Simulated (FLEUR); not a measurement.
# MnCO3: which magnetic order is lowest, part 3 of 3

A self-consistent run ends on one state, which hangs on the start. Several orders of MnCO3 are started in FLEUR and their energies compared.

FLEUR MaX-R8.1; PBE with U = 4 eV on Mn d; all-electron FLAPW, Dirac cores, scalar-relativistic bands.

So far. Step 2 (Order 1, typed as ferro ++): After 16 cycles the largest moment stands at 4.78 μB. Step 3 (Order 2, typed as antiferro +-): It lies 12.0 meV a seeded atom under the first start, and its largest moment is 4.76 μB against 4.78 μB.

**4. Run 3 (no spin polarisation)**

A spinless run shows what the cell costs with no moments; under a U that can hold a penalty on part-filled orbitals beside the lost exchange.

inp.xml

```
<?xml version="1.0" encoding="UTF-8" standalone="no"?>
<fleurInput fleurInputVersion="0.39">
   <comment>
      MnCO3
   </comment>
   <calculationSetup>
      <cutoffs Kmax="4.4" Gmax="13.2" GmaxXC="13.2" numbands="0"/>
      <scfLoop itmax="120" minDistance="0.0001" maxIterBroyd="15" imix="Anderson" alpha="0.05" precondParam="0.0" spinf="2.0" sdNocoIR="T"/>
      <coreElectrons ctail="T" frcor="F" kcrel="0" coretail_lmax="0"/>
      <xcFunctional name="pbe" relativisticCorrections="F"/>
      <magnetism jspins="1"/>
      <soc l_soc="F" theta="0.0" phi="0.0" spav="F"/>
      <expertModes spex="0" secvar="F"/>
      <geometryOptimization l_f="F" forcealpha="1.0" forcemix="BFGS" epsdisp="0.00001" epsforce="0.00001"/>
      <ldaU l_linMix="F" mixParam="0.05" spinf="1.0"/>
   </calculationSetup>
   <cell>
      <bzIntegration valenceElectrons="74.0" mode="hist" fermiSmearingEnergy="0.00183747">
         <kPointListSelection listName="default-1"/>
         <xi:include xmlns:xi="http://www.w3.org/2001/XInclude" href="kpts.xml"> </xi:include>
      </bzIntegration>
      <xi:include xmlns:xi="http://www.w3.org/2001/XInclude" href="sym.xml"> </xi:include>
      <bulkLattice scale="1.0">
         <bravaisMatrix>
            <row-1>    4.5143625967583771     2.6063684604589090     9.7683304498481807</row-1>
            <row-2>   -4.5143625967583771     2.6063684604589090     9.7683304498481807</row-2>
            <row-3>    0.0000000000000000    -5.2127369209178180     9.7683304498481807</row-3>
         </bravaisMatrix>
      </bulkLattice>
   </cell>
   <atomSpecies>
      <species name="Manganese (Mn)" element="Mn" atomicNumber="25">
         <mtSphere radius="2.8" gridPoints="925" logIncrement="0.013"/>
         <atomicCutoffs lmax="10" lnonsphr="8"/>
         <electronConfig flipSpins="F">
            <coreConfig>(1s1/2) (2s1/2) (2p1/2) (2p3/2)</coreConfig>
            <valenceConfig>(3s1/2) (3p1/2) (3p3/2) (4s1/2) (3d3/2) (3d5/2)</valenceConfig>
            <stateOccupation state="(3d3/2)" spinUp="1.000000" spinDown="1.000000"/>
            <stateOccupation state="(3d5/2)" spinUp="1.500000" spinDown="1.500000"/>
         </electronConfig>
         <energyParameters s="4" p="4" d="3" f="4"/>
         <ldaU l="2" U="4.0" J="0.0" l_amf="F"/>
         <lo type="SCLO" l="0" n="3" eDeriv="0"/>
         <lo type="SCLO" l="1" n="3" eDeriv="0"/>
      </species>
      <species name="Carbon (C)" element="C" atomicNumber="6">
         <mtSphere radius="1.19" gridPoints="395" logIncrement="0.025"/>
         <atomicCutoffs lmax="6" lnonsphr="4"/>
         <electronConfig flipSpins="F">
            <coreConfig>(1s1/2)</coreConfig>
            <valenceConfig>(2s1/2) (2p1/2) (2p3/2)</valenceConfig>
            <stateOccupation state="(2p1/2)" spinUp="0.333333" spinDown="0.333333"/>
            <stateOccupation state="(2p3/2)" spinUp="0.666667" spinDown="0.666667"/>
         </electronConfig>
         <energyParameters s="2" p="2" d="3" f="4"/>
      </species>
      <species name="Oxygen (O)" element="O" atomicNumber="8">
         <mtSphere radius="1.19" gridPoints="395" logIncrement="0.026"/>
         <atomicCutoffs lmax="6" lnonsphr="4"/>
         <electronConfig flipSpins="F">
            <coreConfig>(1s1/2)</coreConfig>
            <valenceConfig>(2s1/2) (2p1/2) (2p3/2)</valenceConfig>
            <stateOccupation state="(2p1/2)" spinUp="0.666667" spinDown="0.666667"/>
            <stateOccupation state="(2p3/2)" spinUp="1.333333" spinDown="1.333333"/>
         </electronConfig>
         <energyParameters s="2" p="2" d="3" f="4"/>
      </species>
   </atomSpecies>
   <atomGroups>
      <atomGroup species="Manganese (Mn)">
         <relPos label="                   1">-.0101237200 -.0101237200 -.0101237200</relPos>
         <relPos label="                   2">.4898762800 .4898762800 .4898762800</relPos>
         <force calculate="T" relaxXYZ="TTT"/>
      </atomGroup>
      <atomGroup species="Carbon (C)">
         <relPos label="                   3">-.2596787900 -.2596787900 -.2596787900</relPos>
         <relPos label="                   4">.2403212100 .2403212100 .2403212100</relPos>
         <force calculate="T" relaxXYZ="TTT"/>
      </atomGroup>
      <atomGroup species="Oxygen (O)">
         <relPos label="                   5">.2410439500 -.4898554200 -.0305003100</relPos>
         <relPos label="                   6">-.0305003100 .2410439500 -.4898554200</relPos>
         <relPos label="                   7">-.4898554200 -.0305003100 .2410439500</relPos>
         <relPos label="                   8">.4694996900 .0101445800 -.2589560500</relPos>
         <relPos label="                   9">.0101445800 -.2589560500 .4694996900</relPos>
         <relPos label="                  10">-.2589560500 .4694996900 .0101445800</relPos>
         <force calculate="T" relaxXYZ="TTT"/>
      </atomGroup>
   </atomGroups>
   <output dos="F" band="F" slice="F">
      <bandDOS minEnergy="-.5*Htr" maxEnergy="0.5*Htr" sigma="0.015" storeEVData="T"/>
      <plotting iplot="0" polar="F">
         <plot TwoD="T" vec1="  1.0  0.0  0.0" vec2="  0.0  1.0  0.0" vec3="  0.0  0.0  1.0" zero="  0.0  0.0  0.0" file="plot"/>
      </plotting>
      <moessbauerParams electricFieldGradient="F" isomerShift="F" coreHyperfine="F" valenceHyperfine="F"/>
   </output>
</fleurInput>
```

crystal.txt

```
MnCO3
&input film=F cartesian=F /
2.38889780799  1.37923079251  5.16917786270
-2.38889780799  1.37923079251  5.16917786270
0.00000000000  -2.75846158502  5.16917786270
1.8897261246
1.0 1.0 1.0

10
25 0.98987628000  0.98987628000  0.98987628000
25 0.48987628000  0.48987628000  0.48987628000
6 0.74032121000  0.74032121000  0.74032121000
6 0.24032121000  0.24032121000  0.24032121000
8 0.24104395000  0.51014458000  0.96949969000
8 0.96949969000  0.24104395000  0.51014458000
8 0.51014458000  0.96949969000  0.24104395000
8 0.46949969000  0.01014458000  0.74104395000
8 0.01014458000  0.74104395000  0.46949969000
8 0.74104395000  0.46949969000  0.01014458000

&kpt div1=6 div2=6 div3=6 gamma=T /
```

Command:

```bash
$ OMP_NUM_THREADS=1 inpgen -f crystal.txt > inpgen.log  # inp.xml is then edited as shown
$ OMP_NUM_THREADS=1 mpirun -n 4 fleur_MPI > fleur.log
```

What it wrote:

```text
[banner, memory and clock lines left out]
Welcome to FLEUR        (www.flapw.de)
      MaX-Release 8.1          (www.max-centre.eu)

 ========== k-point set info ==========
 Selected k-point list: default-1
 k-point list type: mesh
 6 x 6 x 6
 Number of k points: 32

 [... set-up left out ...]
 no density matrix found ... skipping LDA+U
Nuclear radius smaller than smallest radial mesh point for atom type 2 -- skipping its core isomer shift
 Reset of history
 Iteration:     1   Distance:      33.88960007 me/bohr^3
[...]
<sumOfEigenvalues value="    -1560.4242921118">
               <coreElectrons value="-1564.3952857084"/>
               <valenceElectrons value="3.9709935966"/>
            </sumOfEigenvalues>
         [... left out ...]
            <freeEnergy value="-2844.4232572719"/>
            <extrapolationTo0K value="-2844.4213625877"/>
         </totalEnergy>
         [... left out ...]
         <ldaUDensityMatrixConvergence>
            <distance spin="1" distance="0.000006"/>
         </ldaUDensityMatrixConvergence>
         <densityConvergence units="me/bohr^3">
            <chargeDensity spin="1" distance="0.0000584963"/>
         </densityConvergence>
      </iteration>
```

It took 5.8 min on 4 MPI ranks of Intel Xeon Platinum 8488C (Sapphire Rapids), shared host; peak memory 0.51 GiB; 23 min of CPU time.

This step gave:

* free energy: -77400.6999 eV
* program's band gap on this mesh (in a metal only a level spacing): 0.009268 eV
* final state: non-magnetic (no spin polarisation)

It lies 4654 meV a seeded atom over the first start.

**5. The states side by side**

Free energies are divided by the number of seeded atoms.

Orders:

```
               start        final state  typed order kept  energy over the lowest (meV a seeded atom)  largest sphere moment (μB)  net moment (μB a primitive cell)  mesh matched  CPU time (s)
            ferro ++      ferromagnetic               yes                                       12.02                       4.776                                10           yes          1063
        antiferro +-  antiferromagnetic               yes                                           0                        4.76                                 0           yes          1860
no spin polarisation       non-magnetic                 -                                        4666                           0                                 0           yes          1402
```

**6. Outcome**

```json
{
 "lowest state found": "antiferromagnetic (typed antiferro +-)",
 "largest site spin moment": "4.76 μB",
 "next finished state": "ferromagnetic, 12.0 meV a seeded atom higher",
 "spinless run over the lowest (under a U no clean measure of the moments)": "4666 meV a seeded atom"
}
```

What this shows: The lowest state found is antiferromagnetic, reached from the start antiferro +-, with moments up to 4.76 μB. The next finished state costs 12 meV a seeded atom. Under a U a spinless run can be left with part-filled orbitals, which the U penalises, or fall into a low-spin state, so its energy is no clean measure of what the moments gain. Only 3 starts were tried; other patterns of signs, canted and longer-period orders were not.

[Logs and program files are shortened in this print: banners, set-up blocks, solver, clock and traceback lines can be left out without a mark of their own.]

[Logs are printed without paths, hosts, clocks, repeated set-up lines and the standing remarks that a program may print on its own settings, such as how far it seeks lower states.]

[Hosts, paths, dates, database ids (printed as entryN), source tags and the programs' standing remarks are cut or masked in the printed files.]

[Where a cell is said to come from a database of computed structures, the database is the Materials Project.]
